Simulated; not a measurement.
# Si2N2O (Sinoite): the dielectric response by several routes

How strongly does Si2N2O (Sinoite) screen? Routes: perturbation theory, a sum over states and the RPA step of G0W0.

Main program and level: unnamed code; linear response on LDA, plane waves, PAW.

### Step 1. Starting point

Symmetry: Cmc2_1, No. 36, orthorhombic system. Conventional cell: a = 8.869 Å, b = 5.493 Å, c = 4.849 Å, α = 90.00°, β = 90.00°, γ = 90.00°. Si has 1 O at 1.62 Å and 3 N at 1.72 Å nearest. Nearest to N lie 3 Si at 1.72 Å. Nearest to O lie 2 Si at 1.62 Å. Farther neighbours and most contacts between anions are not listed.

Coordinates:

```xyz
10
Lattice="4.4345 -2.7465 0.0000 4.4345 2.7465 0.0000 0.0000 0.0000 4.8490" Properties=species:S:1:pos:R:3 pbc="T T T"
Si    1.5709    0.8254    1.3364
Si    7.2981   -0.8254    3.7609
Si    7.2981    0.8254    1.3364
Si    1.5709   -0.8254    3.7609
N     1.9466    0.6785    3.0053
N     6.9224   -0.6785    0.5808
N     6.9224    0.6785    3.0053
N     1.9466   -0.6785    0.5808
O     4.4345   -1.6051    1.0922
O     4.4345    1.6051    3.5167
```

Geometry: measured cell, ions relaxed with LDA. The runs that relaxed it are not among those shown.

### Step 2. Response to a homogeneous field

The response to a uniform field gives ε∞, a yardstick for the screening that GW builds on its mesh.

This step: dielectric response by perturbation theory, LDA, plane waves, PAW; PAW set soft_1.

input.yaml

```yaml
crystal:
  lattice:
    - [4.4345, -2.7465, 0.0]
    - [4.4345, 2.7465, 0.0]
    - [0.0, 0.0, 4.849]
  atoms:
    - { symbol: Si, position: [0.0268637667, 0.3273850703, 0.2756089553] }
    - { symbol: Si, position: [0.9731362333, 0.6726149297, 0.7756089553] }
    - { symbol: Si, position: [0.6726149297, 0.9731362333, 0.2756089553] }
    - { symbol: Si, position: [0.3273850703, 0.0268637667, 0.7756089553] }
    - { symbol: "N", position: [0.0959594669, 0.3430010005, 0.6197741386] }
    - { symbol: "N", position: [0.9040405331, 0.6569989995, 0.1197741386] }
    - { symbol: "N", position: [0.6569989995, 0.9040405331, 0.6197741386] }
    - { symbol: "N", position: [0.3430010005, 0.0959594669, 0.1197741386] }
    - { symbol: O, position: [0.7922063002, 0.2077936998, 0.2252338121] }
    - { symbol: O, position: [0.2077936998, 0.7922063002, 0.7252338121] }
kpoints:
  mp_grid: { grid: [4, 4, 4] }
hamiltonian:
  xc: lda
  pseudopotentials: { kind: paw, paw: { folder: soft_1 }, xc_functional: pbe }
scf:
  occupations: { method: fixed }
dielectric: {}
```

Launch:

```bash
dft run input.yaml --threads 3 --pin off --max-ram 92160MiB --backend cuda --events-out ev --progress --plain --runs-dir out --devices 1 --max-vram 13GiB
```

Numbers of over 12 decimals in the logs are rounded to 6 here.

The log of the run:

```text
GPUs: using 1 of 1 available (devices: 1).
Engine: dft, x86_64-unknown-linux-gnu
Pseudopotentials: kind: paw
Pseudopotential: Si, paw, valence charge 4, recommended cutoff 420 eV (normal), soft_1/Si.paw
Pseudopotential: N, paw, valence charge 5, recommended cutoff 420 eV (normal), soft_1/N.paw
Pseudopotential: O, paw, valence charge 6, recommended cutoff 420 eV (normal), soft_1/O.paw
Functional definition: SPW92
  exchange = slater_x
  correlation = pw_c
device memory: the entry about to start is reckoned to put 1.8 GiB on a device that reports 57.8 GiB free (of which the cap on the GPU budget leaves the run 13.0 GiB)
GPU FFT provider: cuFFT
GPU libraries: cuBLAS 13.8.2, cuFFT 12.4.0, cuSOLVER 12.3.4
Crystal: 10 atoms, lattice volume = 118.115 Å³
Basis set: ecut = 420 eV, 2291 PW (Γ), exchange–correlation on 72×72×72 points (8 copies of the dense FFT grid, shifted against one another)
Bands: 34, of which v1, the nominal top of the filled ones, is band 24 counted from 1 (23 counted from 0)
Symmetry: 4 space group operations
k-points: 36 of 64 (irreducible under 1 space group operation, time reversal used)
Non-local potential: Si, projectors of the file, l = 0: 2, l = 1: 2, l = 2: 1
Non-local potential: N, projectors of the file, l = 0: 2, l = 1: 2, l = 2: 1
Non-local potential: O, projectors of the file, l = 0: 2, l = 1: 2, l = 2: 1
PAW form: soft (Blöchl's): semilocal exchange-correlation on the pseudo side does not see the compensation charge
PAW frozen core: Si, regenerated for the run's functional, and the local potential with it (the file was generated under x = pbe(κ = 0.804, μ = 0.219515), c = pbe(β = 0.066725))
PAW frozen core: N, regenerated for the run's functional, and the local potential with it (the file was generated under x = pbe(κ = 0.804, μ = 0.219515), c = pbe(β = 0.066725))
PAW frozen core: O, regenerated for the run's functional, and the local potential with it (the file was generated under x = pbe(κ = 0.804, μ = 0.219515), c = pbe(β = 0.066725))
PAW one-centre angular grid: Si, 110 points (default); XC on 64 Gauss nodes
PAW one-centre angular grid: N, 110 points (default); XC on 64 Gauss nodes
PAW one-centre angular grid: O, 110 points (default); XC on 64 Gauss nodes
Initial density: superposition of atomic densities (chi_scale 0.1, normalization cell, long waves kept (reshape's long-wave potential 0.08 eV rms))
Initial wavefunctions: pseudopotential atomic-orbital guess
GPU buffer pool allocated for 46656 grid points (all kernels)
GPU transforms: local potential and band sums: pruned to the plane-wave sphere, on 36×36×36
Functional: x = slater, c = lda
SCF iter   1: F=—  HF=-5061.956082 eV  |F-HF|=—  |Δ(HF+E_count)|=         —  Δρ=1.45e-1  dr2=2.66e1  ethr=3.10e-3  ⟨swp⟩=5.0  Hψ=5238  notcnv=0  defer=244
preconditioner: auto → Resta (q_TF=auto, 2.348 Å⁻¹)  ε∞=3.2  [insulator: Δε(μ)=6.219 eV  Ē_g=16.011 eV  n_scr=22 (ndim 8)  ℏωp=23.7 eV  f_vac=0.035  ε∞_Penn≈3.2]
SCF iter   2: F=—  HF=-5053.775666 eV  |F-HF|=—  |Δ(HF+E_count)|=    8.18e0  Δρ=4.56e-2  dr2=1.48e0  ethr=3.10e-3  ⟨swp⟩=3.6  Hψ=3462  notcnv=0  defer=243
SCF iter   3: F=—  HF=-5053.406183 eV  |F-HF|=—  |Δ(HF+E_count)|=   3.69e-1  Δρ=2.25e-2  dr2=4.10e-1  ethr=3.08e-3  ⟨swp⟩=1.7  Hψ=1531  notcnv=0  defer=259
SCF iter   4: F=—  HF=-5053.283019 eV  |F-HF|=—  |Δ(HF+E_count)|=   1.23e-1  Δρ=5.24e-3  dr2=2.54e-2  ethr=8.54e-4  ⟨swp⟩=3.9  Hψ=2036  notcnv=0  defer=288
SCF iter   5: F=—  HF=-5053.277769 eV  |F-HF|=—  |Δ(HF+E_count)|=   5.25e-3  Δρ=1.62e-3  dr2=3.50e-3  ethr=5.29e-5  ⟨swp⟩=2.0  Hψ=2440  notcnv=0  defer=288
SCF iter   6: F=—  HF=-5053.278050 eV  |F-HF|=—  |Δ(HF+E_count)|=   2.81e-4  Δρ=3.00e-4  dr2=1.66e-4  ethr=7.30e-6  ⟨swp⟩=2.9  Hψ=1764  notcnv=0  defer=288
SCF iter   7: F=—  HF=-5053.278087 eV  |F-HF|=—  |Δ(HF+E_count)|=   3.64e-5  Δρ=5.74e-5  dr2=6.26e-6  ethr=3.46e-7  ⟨swp⟩=2.8  Hψ=2097  notcnv=0  defer=287
SCF iter   8: F=—  HF=-5053.278209 eV  |F-HF|=—  |Δ(HF+E_count)|=   1.22e-4  Δρ=9.57e-6  dr2=1.22e-7  ethr=1.30e-8  ⟨swp⟩=2.4  Hψ=1982  notcnv=0  defer=262
SCF iter   9: F=—  HF=-5053.278209 eV  |F-HF|=—  |Δ(HF+E_count)|=   9.10e-8  Δρ=1.72e-6  dr2=4.10e-9  ethr=2.55e-10  ⟨swp⟩=2.5  Hψ=2041  notcnv=0  defer=262
SCF iter  10: F=—  HF=-5053.278209 eV  |F-HF|=—  |Δ(HF+E_count)|=   2.25e-9  Δρ=5.02e-7  dr2=2.64e-10  ethr=8.54e-12  ⟨swp⟩=2.0  Hψ=1771  notcnv=0  defer=262
SCF iter  11: F=-5053.278209 eV  HF=-5053.278209 eV  |F-HF|=1.09e-11  |Δ(HF+E_count)|=  1.36e-11  Δρ=1.40e-7  dr2=2.01e-11  ethr=1.00e-12  ⟨swp⟩=12.9  Hψ=6304  notcnv=0
SCF 1 converged in 11 iterations: F = -5053.278209 eV  dr2 = 2.01e-11
  greatest PAW one-centre occupation: 0.856 electrons in one spin orbital (limit 2), on the O atom at site 9 (counted from 0), in its partial waves of l = 0
the response reads at least the filled bands of the reference SCF and the lowest empty band at each k-point, and that SCF's band table does not vouch for those bands. The notice of the band table in this run's record says why
device memory: the entry about to start is reckoned to put 0.5 GiB on a device that reports 46.9 GiB free (of which the cap on the GPU budget leaves the run 13.0 GiB)
NSCF: frozen V_eff on 1 k-points
device memory: the entry about to start is reckoned to put 0.5 GiB on a device that reports 46.7 GiB free (of which the cap on the GPU budget leaves the run 13.0 GiB)
NSCF: frozen V_eff on 1 k-points
device memory: the entry about to start is reckoned to put 0.1 GiB (of the 0.1 GiB reckoned in all, the device holds 0.1 GiB already) on a device that reports 45.0 GiB free (of which the cap on the GPU budget leaves the run 13.0 GiB)
device memory: the entry about to start is reckoned to put 1.5 GiB (of the 1.6 GiB reckoned in all, the device holds 0.1 GiB already) on a device that reports 45.0 GiB free (of which the cap on the GPU budget leaves the run 12.9 GiB)
DFPT response loops at Γ: preconditioner auto → none (the input reference at scf.mixing.eps_inf says where Resta's filter doesn't serve); β = 0.50; Broyden in place of MSR1
── the response to a field inside a basis, on 4×4×4 k-points: an SCF that follows is theirs, and a resumed run solves both again ──
device memory: the entry about to start is reckoned to put 0.3 GiB on a device that reports 43.9 GiB free (of which the cap on the GPU budget leaves the run 12.9 GiB)
GPU FFT provider: cuFFT
GPU libraries: cuBLAS 13.8.2, cuFFT 12.4.0, cuSOLVER 12.3.4
Bands: 25, of which v1, the nominal top of the filled ones, is band 24 counted from 1 (23 counted from 0)
k-points: 12 of 64 (time reversal used)
Initial density: handed on by an earlier stage of this run
Initial wavefunctions: pseudopotential atomic-orbital guess (no wavefunctions were taken with the density)
GPU buffer pool allocated for 46656 grid points (all kernels)
GPU transforms: band sums: pruned to the plane-wave sphere, on 36×36×36
Eigensolver: Dense (12 Hₖ)
SCF iter   1: F=—  HF=-5053.239041 eV  |F-HF|=—  |Δ(HF+E_count)|=         —  Δρ=2.92e-4  dr2=2.53e-5  ethr=1.00e-1
preconditioner: auto → Resta (q_TF=auto, 2.348 Å⁻¹)  ε∞=4.2  [insulator: Δε(μ)=5.460 eV  Ē_g=13.267 eV  n_scr=22 (ndim 8)  ℏωp=23.7 eV  f_vac=0.094  ε∞_Penn≈4.2]
SCF iter   2: F=—  HF=-5053.239040 eV  |F-HF|=—  |Δ(HF+E_count)|=   1.47e-6  Δρ=1.28e-4  dr2=6.18e-6  ethr=5.26e-8
SCF iter   3: F=—  HF=-5053.239040 eV  |F-HF|=—  |Δ(HF+E_count)|=   5.56e-7  Δρ=4.82e-5  dr2=8.41e-7  ethr=1.29e-8
SCF iter   4: F=-5053.239040 eV  HF=-5053.239040 eV  |F-HF|=1.53e-8  |Δ(HF+E_count)|=   5.45e-9  Δρ=5.73e-6  dr2=3.80e-8  ethr=1.75e-9
SCF 1 converged in 4 iterations: F = -5053.239040 eV  dr2 = 3.80e-8
  greatest PAW one-centre occupation: 0.857 electrons in one spin orbital (limit 2), on the O atom at site 9 (counted from 0), in its partial waves of l = 0
device memory: the entry about to start is reckoned to put 0.1 GiB on a device that reports 44.6 GiB free (of which the cap on the GPU budget leaves the run 12.9 GiB)
device memory: the entry about to start is reckoned to put 1.7 GiB on a device that reports 44.2 GiB free (of which the cap on the GPU budget leaves the run 12.8 GiB)
DFPT response loops at Γ: mixed as the last ones told, above
SCF converged after 11 iterations
Free energy (F): -5053.278209 eV
Harris-Foulkes:  -5053.278209 eV  (|F-HF|=1.09e-11)
Internal energy: -5053.278209 eV  (E = F + TS)
E sigma→0 (E₀):  -5053.278209 eV
Fermi energy:    5.211659 eV
--- Per-component energies (eV) ---
  E_band       = -93.448032
  E_kinetic    = 1053.539458
  E_local      = -2208.846542  (includes V_loc(G=0)·N_el)
  E_nonlocal   = 344.092372
  E_hartree    = 794.563684
  E_xc         = -607.330172
  E_vxc        = -682.684417  (∫ρ·V_xc dr)
  E_paw        = -2724.662722  (= ΣΔE_a)
  E_vpaw       = -188.681705  (= ΣTr[D̂ρ^β])
  E_aug_tail   = 0.005322  (compensation charges beyond the density's cutoff)
  E_ewald      = -1705.490949
  E_core_change = 0.851342  (= ΣΔE_core)
  E_smearing   = -0.000000  (= −TS)
  E_closure    = 0.000000  (closes the sum)
  Σ components = -5053.278209   (vs F -5053.278209, Δ=0.00e0)
--- Band table (eV; the first three rows and the last of 36) ---
  k-point 0: bands = [... 20 lower, 3.4698, 4.1062, 4.3744, 5.2117, 10.1537, 11.5751, 11.6242, 12.3951, ... 6 higher]
  k-point 1: bands = [... 20 lower, 3.3815, 3.9820, 4.5920, 5.1563, 10.8350, 11.5646, 12.0077, 12.1024, ... 6 higher]
  k-point 2: bands = [... 20 lower, 3.7082, 3.7082, 4.9850, 4.9850, 10.9609, 10.9609, 11.5673, 11.5673, ... 6 higher]
  k-point 35: bands = [... 20 lower, 3.5841, 3.5841, 4.5599, 4.5599, 11.2031, 11.2031, 12.1146, 12.1146, ... 6 higher]
--- Dielectric response (ions clamped): 3 representative field directions + reference, inside a basis on a mesh of 64 k-points (Σ response iterations 15) ---
  ε∞ (high-frequency dielectric tensor):
        3.155309     0.000000     0.000000
        0.000000     3.409950     0.000000
        0.000000     0.000000     3.553930
  Born effective charges Z* (e; rows j = field, columns β = displacement):
    site 0:
         3.31125    0.01534    0.03043
         0.36687    3.28908   -0.01882
        -0.10737   -0.00417    3.42364
    site 1:
         3.31125    0.01534   -0.03043
         0.36687    3.28908    0.01882
         0.10737    0.00417    3.42364
    site 2:
         3.31125   -0.01534   -0.03043
        -0.36687    3.28908   -0.01882
         0.10737   -0.00417    3.42364
    site 3:
         3.31125   -0.01534    0.03043
        -0.36687    3.28908    0.01882
        -0.10737    0.00417    3.42364
    site 4:
        -1.56189   -0.50510   -0.31108
        -0.53666   -2.68301    0.08791
        -0.23653    0.12856   -2.78925
    site 5:
        -1.56189   -0.50510    0.31108
        -0.53666   -2.68301   -0.08791
         0.23653   -0.12856   -2.78925
    site 6:
        -1.56189    0.50510    0.31108
         0.53666   -2.68301    0.08791
         0.23653    0.12856   -2.78925
    site 7:
        -1.56189    0.50510   -0.31108
         0.53666   -2.68301   -0.08791
        -0.23653   -0.12856   -2.78925
    site 8:
        -3.49871    0.00000   -0.00000
         0.00000   -1.21215    0.03178
         0.00000   -0.02159   -1.26879
    site 9:
        -3.49871    0.00000    0.00000
         0.00000   -1.21215   -0.03178
         0.00000    0.02159   -1.26879
  Z* charge neutrality: 4.574e-3 e pre-enforcement
  solved inside a basis spanned on kpoints, on 4×4×4 k-points, its susceptibility summed on 8×8×8: ε∞ is read to err by 1.1e-2, Z* by 1.4e-2 e (field_mesh: kpoints solves on kpoints); Z* is corrected for what the basis lacks
```

Elapsed: 31 s, on 1 × NVIDIA H100 80GB HBM3 (shared by 6 runs) with 3 threads of AMD EPYC 7R13 (Zen 3), shared host; peak memory 1.6 GiB.

Numbers from this step:

| Quantity | Value |
| --- | --- |
| stated error of ε∞ | 0.011 |

One over ε∞ averages 0.30, somewhat over the quarter of exact exchange in PBE0.

High-frequency dielectric tensor:

```
3.16 0.00 0.00
0.00 3.41 0.00
0.00 0.00 3.55
```

Born effective charge (e), principal values of the symmetric part by kind of site:

| atom | atoms with these values | low | middle | high | mean |
| --- | --- | --- | --- | --- | --- |
| Si1 | 4 | 3.11 | 3.41 | 3.51 | 3.34 |
| N5 | 4 | -2.89 | -2.85 | -1.30 | -2.34 |
| O9 | 2 | -3.50 | -1.27 | -1.21 | -1.99 |

In full for N5:

```
-1.56 -0.51 -0.31
-0.54 -2.68  0.09
-0.24  0.13 -2.79
```

### Step 3. Independent-particle spectrum

The independent-particle spectrum shows where the oscillator strength lies, before excitons and local fields.

This step: independent-particle optics on LDA, plane waves, PAW; PAW set soft_1.

Changes to input.yaml since step 2:

```diff
@@ -17,3 +17,3 @@
 kpoints:
-  mp_grid: { grid: [4, 4, 4] }
+  mp_grid: { grid: [6, 6, 6] }
 hamiltonian:
@@ -23,2 +23,4 @@
   occupations: { method: fixed }
-dielectric: {}
+  n_extra_bands: 80
+output:
+  optics: { e_range: [0, 25], de: 0.1, sigma: 0.2 }
```

The log of the run:

```text
[...]
GPUs: using 1 of 1 available (devices: 1).
[...]
GPU FFT provider: cuFFT
GPU libraries: cuBLAS 13.8.2, cuFFT 12.4.0, cuSOLVER 12.3.4
Crystal: 10 atoms, lattice volume = 118.115 Å³
Basis set: ecut = 420 eV, 2291 PW (Γ)
Bands: 104, of which v1, the nominal top of the filled ones, is band 24 counted from 1 (23 counted from 0)
Symmetry: 4 space group operations
[...]
k-points: 52 of 216 (time reversal used)
[...]
GPU buffer pool allocated for 46656 grid points (all kernels)
[...]
SCF iter   1: F=—  HF=-5061.958500 eV  |F-HF|=—  |Δ(HF+E_count)|=         —  Δρ=1.44e-1  dr2=2.65e1  ethr=3.10e-3  ⟨swp⟩=4.4  Hψ=19637  notcnv=0  defer=4042
[...]
SCF iter  11: F=-5053.278307 eV  HF=-5053.278307 eV  |F-HF|=1.82e-12  |Δ(HF+E_count)|=  1.55e-11  Δρ=7.36e-8  dr2=4.59e-12  ethr=1.00e-12  ⟨swp⟩=15.3  Hψ=46841  notcnv=0
SCF 1 converged in 11 iterations: F = -5053.278307 eV  dr2 = 4.59e-12
[...]
Optics k sum: 0 of 52 k-points
Optics k sum: 3 of 52 k-points
[...]
Optics k sum: 52 of 52 k-points
[...]
SCF converged after 11 iterations
Free energy (F): -5053.278307 eV
[...]
Internal energy: -5053.278307 eV  (E = F + TS)
E sigma→0 (E₀):  -5053.278307 eV
Fermi energy:    5.211639 eV
[...]
--- Band table (eV; the first three rows and the last of 52) ---
  k-point 0: bands = [... 20 lower, 3.4698, 4.1062, 4.3744, 5.2116, 10.1537, 11.5751, 11.6242, 12.3951, ... 76 higher]
  k-point 1: bands = [... 20 lower, 3.4243, 4.0437, 4.4773, 5.1786, 10.4873, 11.6035, 11.9300, 12.3404, ... 76 higher]
  k-point 2: bands = [... 20 lower, 3.3848, 3.9118, 4.7287, 5.1259, 11.2263, 11.4382, 11.5269, 11.5853, ... 76 higher]
  k-point 51: bands = [... 20 lower, 3.5841, 3.5841, 4.5599, 4.5599, 11.2031, 11.2031, 12.1146, 12.1146, ... 76 higher]
```

Wall time 49 s (1 × NVIDIA H100 80GB HBM3 (shared by 6 runs) with 3 threads); peak memory 2.4 GiB; 92 s of CPU time.

Numbers from this step:

```
ε∞ without local fields (xx, yy, zz)                                   : 3.358, 3.609, 3.723
electrons in the f-sum (xx, yy, zz)                                    : 37.10, 36.54, 36.46
bands in the explicit sum (the static value is completed to all bands) : 104
```

The sum gives ε∞ = 3.36, 3.61 and 3.72 without local fields.

The ε₂ has structure finer than the step of the table below, so its rows give means over 1 eV, whole bins alone (the curve runs from 0 to 25 eV). Peaks (eV: height): xx 9.1: 4.38, 12.2: 4.76, 14.6: 4.19; yy 7.4: 4.47, 10.8: 6.65; zz 7.4: 6.58, 9.6: 6.34.

Independent particles, no local fields, Gaussian width 0.2 eV. ε₂ against photon energy; means over each step:

| photon energy (eV) | xx | yy | zz |
| --- | --- | --- | --- |
| 4 | 0 | 0 | 0 |
| 5 | 0.00310 | 8.5e-4 | 0.0161 |
| 6 | 0.225 | 0.262 | 0.211 |
| 7 | 1.63 | 3.05 | 3.83 |
| 8 | 3.29 | 3.83 | 4.45 |
| 9 | 4.05 | 5.04 | 5.59 |
| 10 | 3.60 | 5.00 | 5.61 |
| 11 | 3.69 | 5.74 | 4.97 |
| 12 | 4.15 | 4.34 | 3.74 |
| 13 | 4.34 | 3.07 | 3.00 |
| 14 | 3.66 | 2.34 | 2.44 |
| 15 | 3.60 | 2.15 | 2.36 |
| 16 | 2.24 | 1.90 | 1.73 |
| 17 | 1.57 | 1.54 | 1.60 |
| 18 | 1.64 | 1.26 | 1.35 |
| 19 | 1.13 | 0.914 | 0.989 |
| 20 | 0.990 | 0.885 | 0.762 |
| 21 | 0.704 | 0.867 | 0.675 |
| 22 | 0.545 | 0.595 | 0.546 |
| 23 | 0.435 | 0.502 | 0.489 |
| 24 | 0.383 | 0.436 | 0.411 |

(Continued in part 2 of 2.)

[Paths, hosts, dates, memory and timing lines, banners, echoed tables and standing remarks are left out of the program output.]

[Logs are printed without paths, hosts, clocks, repeated set-up lines and the standing remarks that a program may print on its own settings, such as how far it seeks lower states.]

[Runs of the session that timed out or met a known fault of the program may be left out.]

[Cells called generated may have been cut or substituted from an entry of the Crystallography Open Database or the Materials Project.]

[Hosts, paths, dates, database ids (printed as entryN), source tags and the programs' standing remarks are cut or masked in the printed files.]
